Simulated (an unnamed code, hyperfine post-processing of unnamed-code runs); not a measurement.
**81Br NMR of paramagnetic MnBr2**

How far does Mn shift the 81Br resonances of MnBr2 at 340 K?

Main program and level: unnamed code; DFT, PBEsol+U, plane-wave PAW, default files (PAW set soft_2), collinear spin, scalar-relativistic.

**1. Starting point**

Symmetry: P-3m1, No. 164, trigonal system. The conventional cell has a = 3.820 Å, b = 3.820 Å, c = 6.190 Å, α = 90.00°, β = 90.00°, γ = 120.00°. Br has 3 Mn at 2.68 Å nearest. Mn has 6 Br at 2.68 Å nearest. Farther neighbours and most contacts between anions are not listed.

The cell is an entry of the Crystallography Open Database; it need not be the form that is stable at ambient conditions. The run's cell holds 6 atoms, a multiple of the primitive cell, so that one ion can be reversed against another. The atoms were relaxed beforehand at this level of theory at fixed cell, with all moments parallel.

**2. All moments parallel**

With all Mn moments parallel, the spin density at each nucleus is that of the fully magnetised paramagnet. A Hubbard U holds the open shell closer to the ion than the plain functional does, which changes how much spin reaches the ligands.

Contents of input.yaml:

```yaml
crystal:
  lattice:
    - [3.82, 0.0, 0.0]
    - [-3.82, 6.61643408, 0.0]
    - [0.0, 0.0, 6.19]
  atoms:
    - { symbol: Br, position: [0.6666693391, 0.1666693391, 0.754893247] }
    - { symbol: Br, position: [0.6666693391, 0.6666693391, 0.754893247] }
    - { symbol: Br, position: [0.3333306609, 0.3333306609, 0.245106753] }
    - { symbol: Br, position: [0.3333306609, 0.8333306609, 0.245106753] }
    - { symbol: Mn, position: [0.0, 0.0, 0.0], spin: 5.0 }
    - { symbol: Mn, position: [0.0, 0.5, 0.0], spin: 5.0 }
magnetization:
  spin_polarized: true
kpoints:
  mp_grid: { grid: [7, 7, 4] }
scf:
  lower_state_search: "off"
  occupations: { method: fermi_dirac, width: 0.02 }
hamiltonian:
  xc: pbesol
  hubbard: [{ species: Mn, l: d, u_eff: 3.9 }]
output:
  efg:
    contact_densities: true
    quadrupole_moments_barn: { Br: 0.2579, Mn: 0.33 }
  forces: false
  write_density: true
  write_potential: true
  elf: true
  volumetric_format: npy
```

Run with:

```bash
dft run input.yaml --threads 4 --pin off --max-ram 8192MiB --backend cpu --events-out ev --progress --plain --runs-dir out
```

Numbers of over 12 decimals in the logs are rounded to 6 here.

The log of the run:

```text
[a pick of lines, long numbers rounded; other set-up, energy and force rows are left out]
Functional definition: PBEsol
Crystal: 6 atoms, lattice volume = 156.451 Å³
Basis set: ecut = 420 eV, 3079 PW (Γ)
Symmetry: 8 space group operations
Magnetic group: BNS 164.85 (UNI 1315), of the structure as read, at distance tolerance 5.4e-5 Å
k-points: 60 of 196
Functional: x = pbesol(κ = 0.804, μ = 0.123457), c = pbesol(β = 0.046)
SCF iter   1: F=—  HF=-18696.421675 eV  |F-HF|=—  |Δ(HF+E_count)|=         —  Δρ=2.40e-1 (↑6.41e-2 ↓2.40e-1)  dr2=1.99e2  dr2_m=1.29e1  M=4.268 μB ∫|m|=4.793 μB  β_m=0.30  ethr=3.10e-3  ⟨swp⟩=9.9  Hψ=24140  notcnv=0
preconditioner: auto → Kerker (q_TF=auto, 2.312 Å⁻¹)  [metal: Δε(μ)=0.002 eV  Ē_g=9.884 eV  σ=0.020 eV  W_gap=0.02  n_scr=38 (ndim 8)  ℏωp=19.2 eV  f_vac=0.026  D(μ)=13.03/eV (n_scr^D=154)]
SCF iter   2: F=—  HF=-18687.807858 eV  |F-HF|=—  |Δ(HF+E_count)|=    8.61e0  Δρ=4.23e-2 (↑4.23e-2 ↓2.59e-2)  dr2=4.73e0  dr2_m=1.39e-1  M=10.000 μB ∫|m|=10.001 μB  β_m=0.30  ethr=3.10e-3  ⟨swp⟩=4.0  Hψ=13629  notcnv=0  defer=363
preconditioner: auto → Resta (q_TF=auto, 2.312 Å⁻¹)  ε∞=4.2  [insulator: Δε(μ)=2.785 eV  Ē_g=10.685 eV  σ=0.020 eV  W_gap=1.00  n_scr=38 (ndim 8)  ℏωp=19.2 eV  f_vac=0.015  D(μ)=0.00/eV (n_scr^D=0)  ε∞_Penn≈4.2]
SCF iter   3: F=—  HF=-18686.526874 eV  |F-HF|=—  |Δ(HF+E_count)|=    1.28e0  Δρ=1.85e-2 (↑1.85e-2 ↓1.65e-2)  dr2=1.55e0  dr2_m=1.77e-2  M=10.000 μB ∫|m|=10.001 μB  β_m=0.30  ethr=3.10e-3  ⟨swp⟩=2.8  Hψ=10533  notcnv=0  defer=439
SCF iter   4: F=—  HF=-18686.283286 eV  |F-HF|=—  |Δ(HF+E_count)|=   2.44e-1  Δρ=1.02e-2 (↑7.79e-3 ↓1.02e-2)  dr2=6.07e-1  dr2_m=1.43e-2  M=10.000 μB ∫|m|=10.001 μB  β_m=0.46  ethr=2.68e-3  ⟨swp⟩=2.0  Hψ=7637  notcnv=0  defer=464
SCF iter   5: F=—  HF=-18686.303353 eV  |F-HF|=—  |Δ(HF+E_count)|=   2.01e-2  Δρ=3.80e-3 (↑2.46e-3 ↓3.80e-3)  dr2=7.34e-2  dr2_m=4.84e-3  M=10.000 μB ∫|m|=10.001 μB  β_m=0.62  ethr=1.05e-3  ⟨swp⟩=2.6  Hψ=8219  notcnv=0  defer=465
SCF iter   6: F=—  HF=-18686.329264 eV  |F-HF|=—  |Δ(HF+E_count)|=   2.59e-2  Δρ=8.20e-4 (↑6.78e-4 ↓8.20e-4)  dr2=3.99e-3  dr2_m=8.93e-5  M=10.000 μB ∫|m|=10.001 μB  β_m=0.78  ethr=1.27e-4  ⟨swp⟩=2.9  Hψ=8140  notcnv=0  defer=465
SCF iter   7: F=—  HF=-18686.331462 eV  |F-HF|=—  |Δ(HF+E_count)|=   2.20e-3  Δρ=2.54e-4 (↑2.54e-4 ↓2.06e-4)  dr2=4.37e-4  dr2_m=3.93e-6  M=10.000 μB ∫|m|=10.001 μB  β_m=0.89  ethr=6.88e-6  ⟨swp⟩=2.1  Hψ=7443  notcnv=0  defer=465
SCF iter   8: F=—  HF=-18686.332142 eV  |F-HF|=—  |Δ(HF+E_count)|=   6.81e-4  Δρ=6.00e-5 (↑5.62e-5 ↓6.00e-5)  dr2=4.90e-5  dr2_m=9.06e-8  M=10.000 μB ∫|m|=10.001 μB  β_m=0.94  ethr=7.53e-7  ⟨swp⟩=2.0  Hψ=7775  notcnv=0  defer=465
SCF iter   9: F=—  HF=-18686.332225 eV  |F-HF|=—  |Δ(HF+E_count)|=   8.28e-5  Δρ=2.99e-5 (↑2.99e-5 ↓1.78e-5)  dr2=2.85e-6  dr2_m=1.11e-7  M=10.000 μB ∫|m|=10.001 μB  β_m=0.97  ethr=8.44e-8  ⟨swp⟩=2.0  Hψ=7324  notcnv=0  defer=465
SCF iter  10: F=—  HF=-18686.332229 eV  |F-HF|=—  |Δ(HF+E_count)|=   3.37e-6  Δρ=3.66e-6 (↑3.48e-6 ↓3.66e-6)  dr2=1.37e-7  dr2_m=2.68e-10  M=10.000 μB ∫|m|=10.001 μB  β_m=0.99  ethr=4.92e-9  ⟨swp⟩=2.0  Hψ=6731  notcnv=0  defer=465
SCF iter  11: F=-18686.332229 eV  HF=-18686.332229 eV  |F-HF|=1.30e-8  |Δ(HF+E_count)|=   4.14e-7  Δρ=1.77e-6 (↑1.77e-6 ↓1.19e-6)  dr2=1.22e-8  dr2_m=2.69e-10  M=10.000 μB ∫|m|=10.001 μB  ethr=1.72e-10  ⟨swp⟩=11.7  Hψ=21169  notcnv=0
SCF 1 converged in 11 iterations: F = -18686.332229 eV  dr2 = 1.22e-8
SCF converged after 11 iterations
Magnetization: 10.0000 μB (34.0000 up, 24.0000 down)
Absolute magnetization: 10.0001 μB (∫|ρ↑−ρ↓|, with the PAW one-centre terms)
Per-site moments (μB) at R_I (Å): [(0.058609, 1.104236), (0.058609, 1.104236), (0.058609, 1.104236), (0.058609, 1.104236), (4.530908, 1.104236), (4.530908, 1.104236)]
Free energy (F): -18686.332229 eV
Fermi energy:    6.257682 eV
--- PAW observables at the nuclei: V_zz in 10²¹ V/m², potentials from the cell's mean, atoms counted from 1 ---
  atom   1  Br V_zz =    -2.966772   η = 0.0027   by run symmetry: allowed   C_q = -18.5008 MHz
            electrostatic potential = -4907.238994 V   contact ρ = 292714.568585 e/Å³   contact ρ_s (e/Å³): all electrons +1.993155, valence +1.912318
  atom   2  Br V_zz =    -2.966772   η = 0.0027   by run symmetry: allowed   C_q = -18.5008 MHz
            electrostatic potential = -4907.238994 V   contact ρ = 292714.568585 e/Å³   contact ρ_s (e/Å³): all electrons +1.993155, valence +1.912318
  atom   3  Br V_zz =    -2.966772   η = 0.0027   by run symmetry: allowed   C_q = -18.5008 MHz
            electrostatic potential = -4907.238994 V   contact ρ = 292714.568585 e/Å³   contact ρ_s (e/Å³): all electrons +1.993155, valence +1.912318
  atom   4  Br V_zz =    -2.966772   η = 0.0027   by run symmetry: allowed   C_q = -18.5008 MHz
            electrostatic potential = -4907.238994 V   contact ρ = 292714.568585 e/Å³   contact ρ_s (e/Å³): all electrons +1.993155, valence +1.912318
  atom   5  Mn V_zz =    +0.228241   η = 0.0021   by run symmetry: allowed   C_q = +1.8212 MHz
            electrostatic potential = -3025.095139 V   contact ρ = 87577.539725 e/Å³   contact ρ_s (e/Å³): all electrons -3.111507, valence +6.655914
  atom   6  Mn V_zz =    +0.228241   η = 0.0021   by run symmetry: allowed   C_q = +1.8212 MHz
            electrostatic potential = -3025.095139 V   contact ρ = 87577.539725 e/Å³   contact ρ_s (e/Å³): all electrons -3.111507, valence +6.655914
--- Band table (eV; the first three rows and the last of 120) ---
  k-point 0 ↑: bands = ["-76.2260", "-76.2259", "-45.0954", "-45.0931", "-45.0926", "-45.0926", "-45.0917", "-45.0917", "-10.0729", "-9.3691", "-9.3314", "-9.3182", "-0.6720", "-0.6472", "-0.2704", "-0.2704", "-0.1347", "-0.0130", "0.4659", "0.4659", "0.6288", "0.6832", "1.0632", "1.3939", "1.4013", "2.0402", "2.4840", "3.7447", "3.7447", "3.9315", "4.0727", "4.5091", "4.5091", "4.5259", "7.8774", "9.1996", "9.5880", "10.3530", "11.7106", "12.7475", "12.7476"]
  k-point 1 ↑: bands = ["-76.2260", "-76.2259", "-45.0954", "-45.0931", "-45.0926", "-45.0926", "-45.0917", "-45.0917", "-10.0043", "-9.4210", "-9.3742", "-9.3118", "-0.6751", "-0.5028", "-0.2672", "-0.2672", "-0.1470", "0.0067", "0.4651", "0.4651", "0.6074", "0.6831", "0.8406", "1.3430", "1.5282", "2.4286", "2.5756", "3.2693", "3.6854", "3.6854", "4.1926", "4.3926", "4.5801", "4.5801", "8.5659", "8.8827", "9.6497", "10.3537", "12.3475", "12.5106", "12.6456"]
  k-point 2 ↑: bands = ["-76.2260", "-76.2259", "-45.0954", "-45.0931", "-45.0926", "-45.0926", "-45.0917", "-45.0917", "-9.9056", "-9.5404", "-9.3784", "-9.3064", "-0.7091", "-0.3211", "-0.2640", "-0.2640", "-0.1590", "0.0688", "0.4643", "0.4644", "0.5944", "0.6125", "0.6831", "1.3153", "1.8942", "2.4465", "2.6796", "2.8207", "3.6339", "3.6340", "4.2138", "4.2486", "4.6433", "4.6433", "8.8646", "9.3385", "9.6120", "10.1017", "11.9305", "12.5522", "12.5523"]
  k-point 59 ↓: bands = ["-71.2997", "-71.2996", "-40.2515", "-40.2512", "-40.2502", "-40.2490", "-40.2437", "-40.2436", "-9.3281", "-9.1924", "-9.1818", "-9.1374", "0.8683", "0.8683", "1.1458", "1.2149", "1.5813", "2.0742", "2.2150", "2.6218", "2.9621", "3.1104", "3.1759", "3.2073", "8.4748", "8.5156", "8.5907", "8.6336", "8.7553", "8.8247", "9.0417", "9.0776", "9.0885", "9.2047", "10.9534", "11.2347", "11.8004", "11.8893", "12.1240", "12.5376", "13.4422"]
Occupation matrices written to <dir>
```

Wall time 20 s (4 threads of Arm Neoverse V1, shared host); peak memory 0.94 GiB.

The cell holds 10.00 μB on 2 Mn, so S = 2.50. The contact field is B = (2μ₀/3) μB ρ_s, 7.769 T for 1 e/Å³, and A_iso = γB/(2πS) sums over all ions. The valence part leaves out the polarisation of the shells that the files keep in the core (H has none; for Li and Na most or all inner electrons count as valence):

```csv
site,atom,atoms in cell,links to Mn,field (T),valence part (T),A_iso (MHz)
Br,1,4,bonded to 3 Mn at 2.68 Å,15.5,14.9,71.5
```

Spin density in the bc plane at fractional x = 0.000, with atoms of Mn within 0.2 Å of it.

Ten even steps from '0' (0.0 e/Å³) to '9' (7.7 e/Å³), each cell a mean:
```
620000000264100000014
100000000011000000001
000000000000000000000
000000000000000000000
000000000000000000000
000000000000000000000
000000000000000000000
000000000000000000000
000000000000000000000
000000000000000000000
000000000000000000000
000000000000000000000
000000000000000000000
000000000000000000000
000000000000000000000
310000000132000000002
930000000397100000016
```
Columns run along b (7.6 Å), rows up along c (6.2 Å). Atoms in or near the plane, at fractional coordinates: Mn at (0.00, 0.00), Mn at (0.50, 0.00).

**3. Reversing single moments**

Above the ordering point the moments are not free: their couplings set the Weiss constant, which scales every shift. Reversing one ion measures these couplings, and shows at once how much of each shift that ion sends.

input.yaml, the sections that differ from step 2:

```yaml
crystal:
  lattice:
    - [3.82, 0.0, 0.0]
    - [-3.82, 6.61643408, 0.0]
    - [0.0, 0.0, 6.19]
  atoms:
    - { symbol: Br, position: [0.6666693391, 0.1666693391, 0.754893247] }
    - { symbol: Br, position: [0.6666693391, 0.6666693391, 0.754893247] }
    - { symbol: Br, position: [0.3333306609, 0.3333306609, 0.245106753] }
    - { symbol: Br, position: [0.3333306609, 0.8333306609, 0.245106753] }
    - { symbol: Mn, position: [0.0, 0.0, 0.0], spin: -4.5 }
    - { symbol: Mn, position: [0.0, 0.5, 0.0], spin: 4.5 }
output:
  efg:
    contact_densities: true
    quadrupole_moments_barn: { Br: 0.2579, Mn: 0.33 }
  forces: false
# magnetization, kpoints, scf, hamiltonian: as in step 2
```

The log of the run:

```text
[a pick of lines, long numbers rounded; other set-up, energy and force rows are left out]
[...]
atom   1  Br V_zz =    -2.886766   η = 0.0773   by run symmetry: allowed   C_q = -18.0019 MHz
[...]
atom   2  Br V_zz =    -2.886766   η = 0.0773   by run symmetry: allowed   C_q = -18.0019 MHz
[...]
atom   3  Br V_zz =    -2.886766   η = 0.0773   by run symmetry: allowed   C_q = -18.0019 MHz
[...]
atom   4  Br V_zz =    -2.886766   η = 0.0773   by run symmetry: allowed   C_q = -18.0019 MHz
[...]
atom   5  Mn V_zz =    +0.228072   η = 0.0570   by run symmetry: allowed   C_q = +1.8199 MHz
[...]
atom   6  Mn V_zz =    +0.228072   η = 0.0570   by run symmetry: allowed   C_q = +1.8199 MHz
[...]
Occupation matrices written to <dir>
```

Wall time 10 s (4 threads); peak memory 0.91 GiB; 38 s of CPU time.

The parallel state has -18686.3322 eV at zero smearing. Each flip reverses one ion with all its periodic images. It gives an energy and, by half the change of the contact field, the share of that set of ions in each shift at 340 K (ppm; atoms of one site can get unlike shares):

```csv
atom reversed,energy (eV),change (meV),Br
Mn5,-18686.3340,-1.8,25400 / 46000
```

In mean-field theory Θ = ΔE (S + 1) / (6 S k_B): Θ = -5 K. Couplings between an ion and its own images are missing, and in this cell images lie no farther than 1.2 times the shortest distance between magnetic ions, so couplings that may matter are lost and this Θ is not relied on. Θ = 0 is used for the shifts.

**4. Other levels of theory**

Spin transfer to the ligands hangs on how far the functional delocalises the open shell, so other levels show how much the fields depend on it.

Contact fields (T) with all moments parallel; times on 4 threads of Arm Neoverse V1, shared host. HSE06 ran on a 5×5×3 mesh, against 7×7×4 for the first row.

```csv
level,moment (μB),time,Br
PBEsol +U Mn 3.9 eV,10.00,20 s,15.5
LDA +U Mn 3.9 eV,10.00,18 s,14.3
HSE06,10.00,1.8 min,17.1
```

Not finished: PBEsol+U on JTH files (refused after 0.03 s).

**5. From fields to shifts**

The shift is δ = B · g μB (S + 1) / (3 k_B (T − Θ)) with g = 2; at 340 K and Θ = 0 K one tesla gives 4610 ppm. The anisotropy is a sum over point dipoles on the Mn ions, scaled alike; on atoms bound to Mn, spin in their own p shell adds an anisotropy that this leaves out.

```csv
site,nucleus,δ_iso (ppm),reduced anisotropy (ppm),asymmetry
Br,81Br,71400,-156,0.00
```

The reduced anisotropy is δ_zz − δ_iso, with zz the principal value farthest from δ_iso. The Weiss constant adds its own doubt: exchange couplings from semilocal functionals with a U can miss even their sign, and a Θ lower by 100 K would lower every shift by 23 %.

**6. Results**

| Quantity | Value |
| --- | --- |
| spin of Mn | 2.50 |
| Weiss constant, mean field (rough, not used) | -5 K |
| 81Br contact shift at 340 K, Θ = 0 K | 71400 ppm |

What this shows: At 340 K the Mn moments shift 81Br on Br by 71400 ppm, scaled with a pure Curie law. No measured Weiss constant is at hand, and the one from single flips is too rough to scale with, so the shifts are given for a pure Curie law; each 30 K of Θ would move them by about 9 %. Over the levels shown that keep the moment, the field at Br runs from 14.3 T (LDA +U Mn 3.9 eV) to 17.1 T (HSE06). 2 further runs of this session (trial settings, or flips that did not finish) are not shown. All this holds only well above the ordering temperature and the strongest exchange, neither of which is computed. The orbital (chemical) shift and the pseudocontact shift from g anisotropy are not included. The dipole sum is for a spherical crystallite; bulk susceptibility, which broadens real lines, and quadrupolar couplings are left out.

[Logs are printed without paths, hosts, clocks, repeated set-up lines and the standing remarks that a program may print on its own settings, such as how far it seeks lower states.]

[Hosts, paths, dates, database ids (printed as entryN), source tags and the programs' standing remarks are cut or masked in the printed files.]
